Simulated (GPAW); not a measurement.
## Collinear magnetic orders of CrSBr with GPAW

Wanted: the moments of CrSBr and the energy of each order that was tried.

Calculated with GPAW 26.7.0; PBE with U = 3.5 eV on Cr d; plane waves with GPAW's PAW setups, scalar-relativistic.

**Measured values to reproduce.**

“A three-stage magnetic phase transition revealed in ultrahigh-quality van der Waals magnet CrSBr” (2022, arxiv:2203.09582) reports for CrSBr, orthorhombic layered van der Waals, by magnetization (vapor-solid grown single crystal, low temperature, field-polarised): moment (saturation moment per Cr, field along c) 2.75 μB [field-polarised saturation moment at low temperature, not the zero-field ordered local …].

### Step 1. Set-up

Symmetry: Pmmn, No. 59, orthorhombic system. The conventional cell has a = 3.540 Å, b = 4.755 Å, c = 8.394 Å, α = 90.00°, β = 90.00°, γ = 90.00°. Nearest to Cr lie 4 S at 2.39 to 2.42 Å and 2 Br at 2.51 Å. Nearest to S lie 4 Cr at 2.39 to 2.42 Å. Br has 2 Cr at 2.51 Å nearest. Farther neighbours and most contacts between anions are not listed.

The cell comes from a database of computed structures and need not be the stable phase.

### Step 2. Start 1: ferro ++

The parallel start comes first: it fits the smallest cell, keeps the most symmetry and shows whether parallel moments form. A Hubbard U of customary size acts on the open shell; it was not fitted to this crystal.

File order1.py:

```python
import json
import numpy as np
from ase import Atoms
from ase.parallel import paropen, parprint
from gpaw import GPAW

atoms = Atoms(['Cr', 'Cr', 'S', 'S', 'Br', 'Br'],
    cell=[[3.54045614, 0.0, 0.0],
         [0.0, 4.75547185, 0.0],
         [0.0, 0.0, 8.39404235]],
    scaled_positions=[[0.5, 0.0, 0.8787434],
         [0.0, 0.5, 0.1212566],
         [0.5, 0.5, 0.92950143],
         [0.0, 0.0, 0.07049857],
         [0.0, 0.0, 0.66595786],
         [0.5, 0.5, 0.33404214]],
    pbc=True,
    magmoms=[3.0, 3.0, 0.0, 0.0, 0.0, 0.0])
atoms.calc = GPAW(mode={'name': 'pw', 'ecut': 550},
    xc='PBE',
    kpts={'size': (6, 6, 6), 'gamma': True},
    occupations={'name': 'fermi-dirac', 'width': 0.05},
    convergence={'density': 1e-05, 'energy': 1e-05},
    maxiter=200,
    setups={'Cr': ':d,3.5'},
    symmetry={'tolerance': 1e-4},
    txt='order1.txt')
e = atoms.get_potential_energy(force_consistent=True)
res = {'free_energy': e, 'energy_sigma0': atoms.get_potential_energy(), 'fermi_energy': atoms.calc.get_fermi_level()}
res['moments'] = atoms.get_magnetic_moments().tolist()
res['total'] = atoms.get_magnetic_moment()
parprint('site moments (muB):', np.round(res['moments'], 3))
parprint(f"total moment: {res['total']:.3f} muB")
parprint(f'free energy: {e:.6f} eV')
atoms.calc.write('order1.gpw')
with paropen('results.json', 'w') as f:
    json.dump(res, f)
```

Command:

```console
> OMP_NUM_THREADS=1 mpirun -n 4 gpaw python order1.py > order1.log
```

Numbers of over 12 decimals in the logs are rounded to 6 here.

The log of the run:

```text
site moments (muB): [ 3.051  3.051 -0.168 -0.168 -0.053 -0.053]
total moment: 6.000 muB
free energy: -32.634480 eV

--- order1.txt ---
Input parameters:
  mode=PW(ecut=550),
  convergence={'density': 1e-05, 'energy': 1e-05},
  kpts=MonkhorstPack(size=(6, 6, 6), gamma=True),
  maxiter=200,
  occupations=Occupations(name='fermi-dirac', width=0.05),
  setups={'Cr': ':d,3.5'},
  symmetry=Symmetry(tolerance=0.0001),
  xc=XC(name='PBE')

Diagonalizing LCAO Hamiltonian
Converting LCAO to pw mode
    .--------.
   /|        |
  / |  S     |
 *  |        |
 |  |Cr      |
 |  |        |
 Br |        |
 |  |        |
 |  |  Br    |
 |  |        |
 | Cr--------.
 | /        /
 S/        /
 *--------*

Atoms  # Å, Bohr magnetons
|   | symbol |        x |        y |        z |    initial magnetic moments |
|---|--------|----------|----------|----------|-----------------------------|
| 0 |     Cr | 1.770228 | 0.000000 | 7.376209 | ( 0.0000,  0.0000,  3.0000) |
| 1 |     Cr | 0.000000 | 2.377736 | 1.017833 | ( 0.0000,  0.0000,  3.0000) |
| 2 |      S | 1.770228 | 2.377736 | 7.802274 | ( 0.0000,  0.0000,  0.0000) |
| 3 |      S | 0.000000 | 0.000000 | 0.591768 | ( 0.0000,  0.0000,  0.0000) |
| 4 |     Br | 0.000000 | 0.000000 | 5.590078 | ( 0.0000,  0.0000,  0.0000) |
| 5 |     Br | 1.770228 | 2.377736 | 2.803964 | ( 0.0000,  0.0000,  0.0000) |

Unit cell  # Å
| periodic |        x |        y |        z |  lengths |    angles |
|----------|----------|----------|----------|----------|-----------|
|      yes | 3.540456 | 0.000000 | 0.000000 | 3.540456 | 90.000000 |
|      yes | 0.000000 | 4.755472 | 0.000000 | 4.755472 | 90.000000 |
|      yes | 0.000000 | 0.000000 | 8.394042 | 8.394042 | 90.000000 |

Number of symmetries: 4

BZ-sampling:
  Number of BZ points: 216
  Number of IBZ points: 64

  Monkhorst-Pack size: [6, 6, 6]
  Monkhorst-Pack shift: [0.083333, 0.083333, 0.083333]

K-points  # in reciprocal-cell coordinates
|     |                                coordinates |     weight |
|-----|--------------------------------------------|------------|
|   0 | (  0.00000000,   0.00000000,   0.00000000) | 0.00462963 |
|   1 | (  0.00000000,   0.00000000,   0.16666667) | 0.00925926 |
|   2 | (  0.00000000,   0.00000000,   0.33333333) | 0.00925926 |
|   3 | (  0.00000000,   0.00000000,   0.50000000) | 0.00462963 |
|   4 | (  0.00000000,   0.16666667,   0.00000000) | 0.00925926 |
|   5 | (  0.00000000,   0.16666667,   0.16666667) | 0.01851852 |
|   6 | (  0.00000000,   0.16666667,   0.33333333) | 0.01851852 |
|   7 | (  0.00000000,   0.16666667,   0.50000000) | 0.00925926 |
|   8 | (  0.00000000,   0.33333333,   0.00000000) | 0.00925926 |
|   9 | (  0.00000000,   0.33333333,   0.16666667) | 0.01851852 |
| ... |                                            |            |
|  63 | (  0.50000000,   0.50000000,   0.50000000) | 0.00462963 |

Plane wave coefficients: 4168
Cutoff: 550.0 eV

Spin-components: 2 (collinear spins)
Bands:           31
Projectors:      32
Spin-degeneracy: 1
Datatype:        complex128

Parallelization:
  kpt:    4
  domain: 1
  band:   1

Density:
  Valence electrons: 38.0
  Components: 2
  Grid points: [20 27 48]
  Charge: 0.0  # |e|

Potential:
  Grid points: [20 27 48]

species:
  Cr:
    name:    Chromium
    Z:       24.0
    valence: 6
    core:    18
    charge:  0.0  # [|e|]
    Hubbard: {U: 3.5,  # eV
              l: 2,
              scale: True}
    compensation charges:
      type: gauss
      rc: 0.35  # [Å]
      lmax: 2
    cutoffs:
      filter: 2.14  # [Å]
      core: 3.04  # [Å]
    projectors
    | kind |    occ | energy [eV] | rcut [Å] |
    |------|--------|-------------|----------|
    |   4s |  1.000 |      -4.007 |    1.164 |
    |   4p |  0.000 |      -0.989 |    1.217 |
    |   3d |  5.000 |      -2.913 |    1.111 |
    |    s |        |      23.205 |    1.164 |
    |    p |        |      26.223 |    1.217 |
    |    d |        |      24.299 |    1.111 |

    Using partial waves for Cr as LCAO basis

  S:
    name:    Sulfur
    Z:       16.0
    valence: 6
    core:    10
    charge:  0.0  # [|e|]
    compensation charges:
      type: gauss
      rc: 0.24  # [Å]
      lmax: 2
    cutoffs:
      filter: 1.77  # [Å]
      core: 1.66  # [Å]
    projectors
    | kind |    occ | energy [eV] | rcut [Å] |
    |------|--------|-------------|----------|
    |   3s |  2.000 |     -17.254 |    0.974 |
    |   3p |  4.000 |      -7.008 |    0.979 |
    |    s |        |       9.957 |    0.974 |
    |    p |        |      20.203 |    0.979 |
    |    d |        |       0.000 |    0.900 |

    Using partial waves for S as LCAO basis

  Br:
    name:    Bromine
    Z:       35.0
    valence: 7
    core:    28
    charge:  0.0  # [|e|]
    compensation charges:
      type: gauss
      rc: 0.35  # [Å]
      lmax: 2
    cutoffs:
      filter: 1.98  # [Å]
      core: 2.38  # [Å]
    projectors
    | kind |    occ | energy [eV] | rcut [Å] |
    |------|--------|-------------|----------|
    |   4s |  2.000 |     -20.121 |    1.111 |
    |   4p |  5.000 |      -7.861 |    1.111 |
    |    s |        |       7.091 |    1.111 |
    |    p |        |      19.351 |    1.111 |
    |    d |        |       0.000 |    1.111 |

    Using partial waves for Br as LCAO basis

Reference energy: -220684.490153  # eV

eigensolver:
  PPCG
  Converge bands: occupied
  niter=2

density mixing:
  MSR1-Mixer
  Pratt-step length: 0.05
  Maximum mixing coefficient: 0.75
  Old densities: 10
  SVD Regularization: 0.005
  Good broyden scale: 1.0
  Trust region scale: 1.0
  Backstep threshold: 4.0
  History deletion threshold: 6.0
  Fourier metric: weight=20.0, sigma=0.015

occupation numbers:
  Fermi-Dirac:
    width: 0.0500  # eV

poisson solver:
  ecut: 4400.0  # eV

xc functional:
  name: PBE with 2 nearest neighbor stencil

convergence criteria:
- Maximum integral of absolute [dens]ity change: 1e-05 electrons / valence electron
- Maximum [total energy] change in last 3 cyles: 1e-05 eV / valence electron
- Maximum integral of absolute [eigenst]ate change: 4e-08 eV^2 / valence electron
maximum number of iterations: 200

SCF iterations
|iter     |      energy | eigst |  dens |  magmom |
|---------|-------------|-------|-------|---------|
|iter:   1|       0s |  -30.280259 | +0.12 |       |  +5.9661|
|iter:   2|       6s |  -29.960812 | -1.49 | -0.69 |  +5.9709|
|iter:   3|      11s |  -31.041049 | -2.02 | -0.77 |  +5.9846|
|iter:   4|      16s |  -32.380158 | -1.46 | -0.98 |  +5.9901|
|iter:   5|      21s |  -32.606650 | -2.43 | -1.46 |  +5.9940|
|iter:   6|      27s |  -32.618888 | -2.81 | -1.96 |  +5.9970|
|iter:   7|      32s |  -32.628110 | -3.67 | -2.20 |  +5.9997|
|iter:   8|      37s |  -32.629841 | -4.31 | -2.31 |  +6.0002|
|iter:   9|      43s |  -32.633430 | -3.98 | -2.38 |  +6.0013|
|iter:  10|      48s |  -32.634333 | -4.48 | -2.67 |  +6.0005|
|iter:  11|      53s |  -32.634475 | -5.14 | -3.18 |  +6.0000|
|iter:  12|      58s |  -32.634477c| -6.12 | -3.85 |  +6.0000|
|iter:  13|      64s |  -32.634478c| -6.80 | -4.09 |  +6.0000|
|iter:  14|      69s |  -32.634478c| -7.18 | -4.25 |  +6.0000|
|iter:  15|      73s |  -32.634478c| -7.84c| -4.79 |  +6.0000|
|iter:  16|      75s |  -32.634478c| -8.01c| -5.21c|  +6.0000|

Converged in 16 steps
Energy contributions relative to reference atoms: (reference = -220684.490153)

Energy contributions:
  Kinetic:          24.706646
  Coulomb:         -30.699397
  Zero:              0.304183
  External:          0.000000
  Xc:              -26.945908
  Entropy:          -0.000004
  Spinorbit:         0.000000
  ----------------------------
  Free energy:     -32.634480
  Extrapolated:    -32.634478

dipole moment: (-34.005363, -45.675345, 0.000080)  # |e|*Ang

Total magnetic moment: (0.000000, 0.000000, 6.000001)

Local magnetic moments
|        x |        y |         z |
|----------|----------|-----------|
| 0.000000 | 0.000000 |  3.051471 |  # Cr   0
| 0.000000 | 0.000000 |  3.051472 |  # Cr   1
| 0.000000 | 0.000000 | -0.167967 |  # S    2
| 0.000000 | 0.000000 | -0.167966 |  # S    3
| 0.000000 | 0.000000 | -0.053113 |  # Br   4
| 0.000000 | 0.000000 | -0.053112 |  # Br   5

Fermi level: 3.535
Eigenvalues  # (at kpt = [0.000, 0.000, 0.000])
| band index |      eig [eV] | occ [0-1] |      eig [eV] | occ [0-1] |
|------------|---------------|-----------|---------------|-----------|
|          0 |       -11.315 |     1.000 |       -11.358 |     1.000 |
|        ... |               |           |               |           |
|         11 |        -0.086 |     1.000 |         1.368 |     1.000 |
|         12 |         0.411 |     1.000 |         1.581 |     1.000 |
|         13 |         0.494 |     1.000 |         2.394 |     1.000 |
|         14 |         0.508 |     1.000 |         2.866 |     1.000 |
|         15 |         0.933 |     1.000 |         2.962 |     1.000 |
|         16 |         1.485 |     1.000 |         5.810 |     0.000 |
|         17 |         1.514 |     1.000 |         6.161 |     0.000 |
|         18 |         2.225 |     1.000 |         6.248 |     0.000 |
|         19 |         2.475 |     1.000 |         6.805 |     0.000 |
|         20 |         2.957 |     1.000 |         6.872 |     0.000 |
|         21 |         3.118 |     1.000 |         7.275 |     0.000 |
|         22 |         4.145 |     0.000 |         7.409 |     0.000 |
|         23 |         4.185 |     0.000 |         7.440 |     0.000 |
|         24 |         5.386 |     0.000 |         7.471 |     0.000 |
|         25 |         5.537 |     0.000 |         7.540 |     0.000 |
|         26 |         8.397 |     0.000 |         8.732 |     0.000 |
|        ... |               |           |               |           |
|         30 |        11.046 |     0.000 |        11.661 |     0.000 |

Gap: 0.935 eV
Transition (v -> c):
  (s=0, k=0, n=21, [0.00, 0.00, 0.00]) -> (s=0, k=48, n=22, [0.50, 0.00, 0.00])
Direct/indirect transitions are different
Direct gap: 1.027 eV
Transition at: (s=0, k=0, n=21, [0.00, 0.00, 0.00])
```

Run time: 84 s. Hardware: 4 MPI ranks of Arm Neoverse V2, shared host; peak memory 1.2 GiB; 5.6 min of CPU time.

Spin moment in the augmentation sphere by atom:

```tsv
atom	spin moment in the augmentation sphere (μB)
Cr1	3.05
Cr2	3.05
S3	-0.17
S4	-0.17
Br5	-0.05
Br6	-0.05
```

This step gave:

```
magnetization : 6.000 μB
final state   : ferromagnetic
```

After 16 cycles the largest moment stands at 3.05 μB.

### Step 3. Start 2: antiferro +-

An opposed order shows whether the pairs that it reverses prefer unlike signs.

order2.py is the script of step 2 with these lines changed:

```diff
@@ -17,3 +17,3 @@
     pbc=True,
-    magmoms=[3.0, 3.0, 0.0, 0.0, 0.0, 0.0])
+    magmoms=[3.0, -3.0, 0.0, 0.0, 0.0, 0.0])
 atoms.calc = GPAW(mode={'name': 'pw', 'ecut': 550},
@@ -26,3 +26,3 @@
     symmetry={'tolerance': 1e-4},
-    txt='order1.txt')
+    txt='order2.txt')
 e = atoms.get_potential_energy(force_consistent=True)
@@ -34,3 +34,3 @@
 parprint(f'free energy: {e:.6f} eV')
-atoms.calc.write('order1.gpw')
+atoms.calc.write('order2.gpw')
 with paropen('results.json', 'w') as f:
```

Command:

```console
> OMP_NUM_THREADS=1 mpirun -n 4 gpaw python order2.py > order2.log
```

The log of the run:

```text
site moments (muB): [ 3.005 -3.005  0.029 -0.029 -0.043  0.043]
total moment: -0.000 muB
free energy: -32.537462 eV

--- order2.txt ---
Input parameters:
  mode=PW(ecut=550),
  convergence={'density': 1e-05, 'energy': 1e-05},
  kpts=MonkhorstPack(size=(6, 6, 6), gamma=True),
  maxiter=200,
  occupations=Occupations(name='fermi-dirac', width=0.05),
  setups={'Cr': ':d,3.5'},
  symmetry=Symmetry(tolerance=0.0001),
  xc=XC(name='PBE')

Diagonalizing LCAO Hamiltonian
Converting LCAO to pw mode
    .--------.
   /|        |
  / |  S     |
 *  |        |
 |  |Cr      |
 |  |        |
 Br |        |
 |  |        |
 |  |  Br    |
 |  |        |
 | Cr--------.
 | /        /
 S/        /
 *--------*

Atoms  # Å, Bohr magnetons
|   | symbol |        x |        y |        z |    initial magnetic moments |
|---|--------|----------|----------|----------|-----------------------------|
| 0 |     Cr | 1.770228 | 0.000000 | 7.376209 | ( 0.0000,  0.0000,  3.0000) |
| 1 |     Cr | 0.000000 | 2.377736 | 1.017833 | ( 0.0000,  0.0000, -3.0000) |
| 2 |      S | 1.770228 | 2.377736 | 7.802274 | ( 0.0000,  0.0000,  0.0000) |
| 3 |      S | 0.000000 | 0.000000 | 0.591768 | ( 0.0000,  0.0000,  0.0000) |
| 4 |     Br | 0.000000 | 0.000000 | 5.590078 | ( 0.0000,  0.0000,  0.0000) |
| 5 |     Br | 1.770228 | 2.377736 | 2.803964 | ( 0.0000,  0.0000,  0.0000) |

Unit cell  # Å
| periodic |        x |        y |        z |  lengths |    angles |
|----------|----------|----------|----------|----------|-----------|
|      yes | 3.540456 | 0.000000 | 0.000000 | 3.540456 | 90.000000 |
|      yes | 0.000000 | 4.755472 | 0.000000 | 4.755472 | 90.000000 |
|      yes | 0.000000 | 0.000000 | 8.394042 | 8.394042 | 90.000000 |

Number of symmetries: 4

BZ-sampling:
  Number of BZ points: 216
  Number of IBZ points: 64

  Monkhorst-Pack size: [6, 6, 6]
  Monkhorst-Pack shift: [0.083333, 0.083333, 0.083333]

Plane wave coefficients: 4168
Cutoff: 550.0 eV

Spin-components: 2 (collinear spins)
Bands:           27
Projectors:      32
Spin-degeneracy: 1
Datatype:        complex128

Parallelization:
  kpt:    4
  domain: 1
  band:   1

Density:
  Valence electrons: 38.0
  Components: 2
  Grid points: [20 27 48]
  Charge: 0.0  # |e|

Potential:
  Grid points: [20 27 48]

[... setups left out ...]
Reference energy: -220684.490153  # eV

eigensolver:
  PPCG
  Converge bands: occupied
  niter=2

density mixing:
  MSR1-Mixer
  Pratt-step length: 0.05
  Maximum mixing coefficient: 0.75
  Old densities: 10
  SVD Regularization: 0.005
  Good broyden scale: 1.0
  Trust region scale: 1.0
  Backstep threshold: 4.0
  History deletion threshold: 6.0
  Fourier metric: weight=20.0, sigma=0.015

occupation numbers:
  Fermi-Dirac:
    width: 0.0500  # eV

poisson solver:
  ecut: 4400.0  # eV

xc functional:
  name: PBE with 2 nearest neighbor stencil

convergence criteria:
- Maximum integral of absolute [dens]ity change: 1e-05 electrons / valence electron
- Maximum [total energy] change in last 3 cyles: 1e-05 eV / valence electron
- Maximum integral of absolute [eigenst]ate change: 4e-08 eV^2 / valence electron
maximum number of iterations: 200

SCF iterations
|iter     |      energy | eigst |  dens |  magmom |
|---------|-------------|-------|-------|---------|
|iter:   1|       0s |  -30.181699 | +0.16 |       |  -0.0000|
|iter:   2|       5s |  -29.859570 | -1.43 | -0.73 |  -0.0000|
|iter:   3|       9s |  -30.954780 | -1.89 | -0.81 |  +0.0000|
|iter:   4|      14s |  -32.275336 | -1.38 | -1.02 |  -0.0000|
|iter:   5|      18s |  -32.511012 | -2.20 | -1.47 |  -0.0000|
|iter:   6|      22s |  -32.524019 | -2.68 | -2.00 |  -0.0000|
|iter:   7|      27s |  -32.531023 | -3.49 | -2.20 |  +0.0000|
|iter:   8|      31s |  -32.535863 | -3.73 | -2.34 |  +0.0000|
|iter:   9|      36s |  -32.537161 | -4.24 | -2.63 |  +0.0000|
|iter:  10|      40s |  -32.537257 | -4.69 | -2.84 |  +0.0000|
|iter:  11|      45s |  -32.537454c| -4.76 | -3.07 |  +0.0000|
|iter:  12|      49s |  -32.537460c| -5.94 | -3.83 |  -0.0000|
|iter:  13|      54s |  -32.537460c| -6.61 | -4.23 |  -0.0000|
|iter:  14|      58s |  -32.537461c| -7.16 | -4.63 |  -0.0000|
|iter:  15|      63s |  -32.537461c| -7.79c| -4.95 |  -0.0000|
|iter:  16|      65s |  -32.537461c| -7.84c| -5.24c|  -0.0000|

Converged in 16 steps
Energy contributions relative to reference atoms: (reference = -220684.490153)

Energy contributions:
  Kinetic:          24.800533
  Coulomb:         -30.772780
  Zero:              0.304528
  External:          0.000000
  Xc:              -26.869740
  Entropy:          -0.000003
  Spinorbit:         0.000000
  ----------------------------
  Free energy:     -32.537462
  Extrapolated:    -32.537461

dipole moment: (-34.006475, -45.676836, 0.000090)  # |e|*Ang

Total magnetic moment: (0.000000, 0.000000, -0.000000)

Local magnetic moments
|        x |        y |         z |
|----------|----------|-----------|
| 0.000000 | 0.000000 |  3.005395 |  # Cr   0
| 0.000000 | 0.000000 | -3.005394 |  # Cr   1
| 0.000000 | 0.000000 |  0.029487 |  # S    2
| 0.000000 | 0.000000 | -0.029488 |  # S    3
| 0.000000 | 0.000000 | -0.042956 |  # Br   4
| 0.000000 | 0.000000 |  0.042955 |  # Br   5

Fermi level: 3.511
Eigenvalues  # (at kpt = [0.000, 0.000, 0.000])
| band index |      eig [eV] | occ [0-1] |      eig [eV] | occ [0-1] |
|------------|---------------|-----------|---------------|-----------|
|          0 |       -11.348 |     1.000 |       -11.348 |     1.000 |
|        ... |               |           |               |           |
|         11 |         0.973 |     1.000 |         0.973 |     1.000 |
|         12 |         1.082 |     1.000 |         1.082 |     1.000 |
|         13 |         1.203 |     1.000 |         1.203 |     1.000 |
|         14 |         1.545 |     1.000 |         1.545 |     1.000 |
|         15 |         1.845 |     1.000 |         1.845 |     1.000 |
|         16 |         2.472 |     1.000 |         2.472 |     1.000 |
|         17 |         2.988 |     1.000 |         2.988 |     1.000 |
|         18 |         3.034 |     1.000 |         3.034 |     1.000 |
|         19 |         4.064 |     0.000 |         4.064 |     0.000 |
|         20 |         5.539 |     0.000 |         5.539 |     0.000 |
|         21 |         6.173 |     0.000 |         6.173 |     0.000 |
|         22 |         6.596 |     0.000 |         6.596 |     0.000 |
|         23 |         6.805 |     0.000 |         6.805 |     0.000 |
|         24 |         7.344 |     0.000 |         7.344 |     0.000 |
|         25 |         7.407 |     0.000 |         7.407 |     0.000 |
|         26 |         8.517 |     0.000 |         8.517 |     0.000 |

Gap: 1.019 eV
Transition (v -> c):
  (s=1, k=0, n=18, [0.00, 0.00, 0.00]) -> (s=0, k=3, n=19, [0.00, 0.00, 0.50])
Direct/indirect transitions are different
Direct gap: 1.030 eV
Transition at: (s=1->0, k=0, n=18, [0.00, 0.00, 0.00])
```

Wall time 73 s (4 MPI ranks); peak memory 1.2 GiB; 4.8 min of CPU time.

Spin moment in the augmentation sphere by atom:

```tsv
atom	spin moment in the augmentation sphere (μB)
Cr1	3.01
Cr2	-3.01
S3	0.03
S4	-0.03
Br5	-0.04
Br6	0.04
```

Numbers from this step:

```
magnetization : 0 μB
final state   : antiferromagnetic
```

It lies 48.5 meV a seeded atom over the first start, and its largest moment is 3.01 μB against 3.05 μB.

[end of part 1 of 2]

[Logs and program files are shortened in this print: banners, set-up blocks, solver, clock and traceback lines can be left out without a mark of their own.]

[Logs are printed without paths, hosts, clocks, repeated set-up lines and the standing remarks that a program may print on its own settings, such as how far it seeks lower states.]

[Hosts, paths, dates, database ids (printed as entryN), source tags and the programs' standing remarks are cut or masked in the printed files.]

[Where a cell is said to come from a database of computed structures, the database is the Materials Project.]
